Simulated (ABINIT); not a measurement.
An input for ABINIT 10.8.3.22 (patched build) (BaTe (Fm-3m)):

```
acell 3*1.0 Angstrom
rprim 
  -0.000000000000 3.493000000000 3.493000000000
  3.493000000000 -0.000000000000 3.493000000000
  3.493000000000 3.493000000000 -0.000000000000
ntypat 2
znucl 56 52
natom 2
typat 1 2
xred 
  0.000000000000 0.000000000000 0.000000000000
  0.500000000000 0.500000000000 0.500000000000
pp_dirpath "pseudos"
pseudos "Ba.upf, Te.upf"
ecut 34
ngkpt 2 2 2
nshiftk 1
shiftk 0 0 0
kptopt 1
chksymbreak 0
iscf -2
irdden 1
istwfk *1
nband 83
nbdbuf 6
tolwfr 1e-09
nstep 60
prtvol 0
indata_prefix "in"
outdata_prefix "out"
tmpdata_prefix "tmp"
```

The database entry behind the starting cell differs from later determinations by our own check (about 0.2 % short), so it need not match the best structure at ambient conditions.

```sh
abinit run.abi > log
```

Question: Estimate wall time and host memory on 1 MPI rank of Arm Neoverse V2, shared host.

It took 34 s; on shared hardware allow 17 s to 67 s. Peak host memory was 0.09 GiB.

[Paths, hosts, dates, memory and timing lines, banners, echoed tables and standing remarks are left out of the program output.]

[Logs are printed without paths, hosts, clocks, repeated set-up lines and the standing remarks that a program may print on its own settings, such as how far it seeks lower states.]

[Runs of the session that timed out or met a known fault of the program may be left out.]

[Hosts, paths, dates, database ids (printed as entryN), source tags and the programs' standing remarks are cut or masked in the printed files.]

[G0W0 gaps are taken among the corrected bands and points alone; a level outside them can change the order at an edge.]

[Where the unnamed code stands beside ABINIT at settings called matched, ABINIT's density can come from a denser mesh and the files from another edition; pairs whose starting gaps differed by over 0.03 eV were left out, so agreement reads better than it is.]
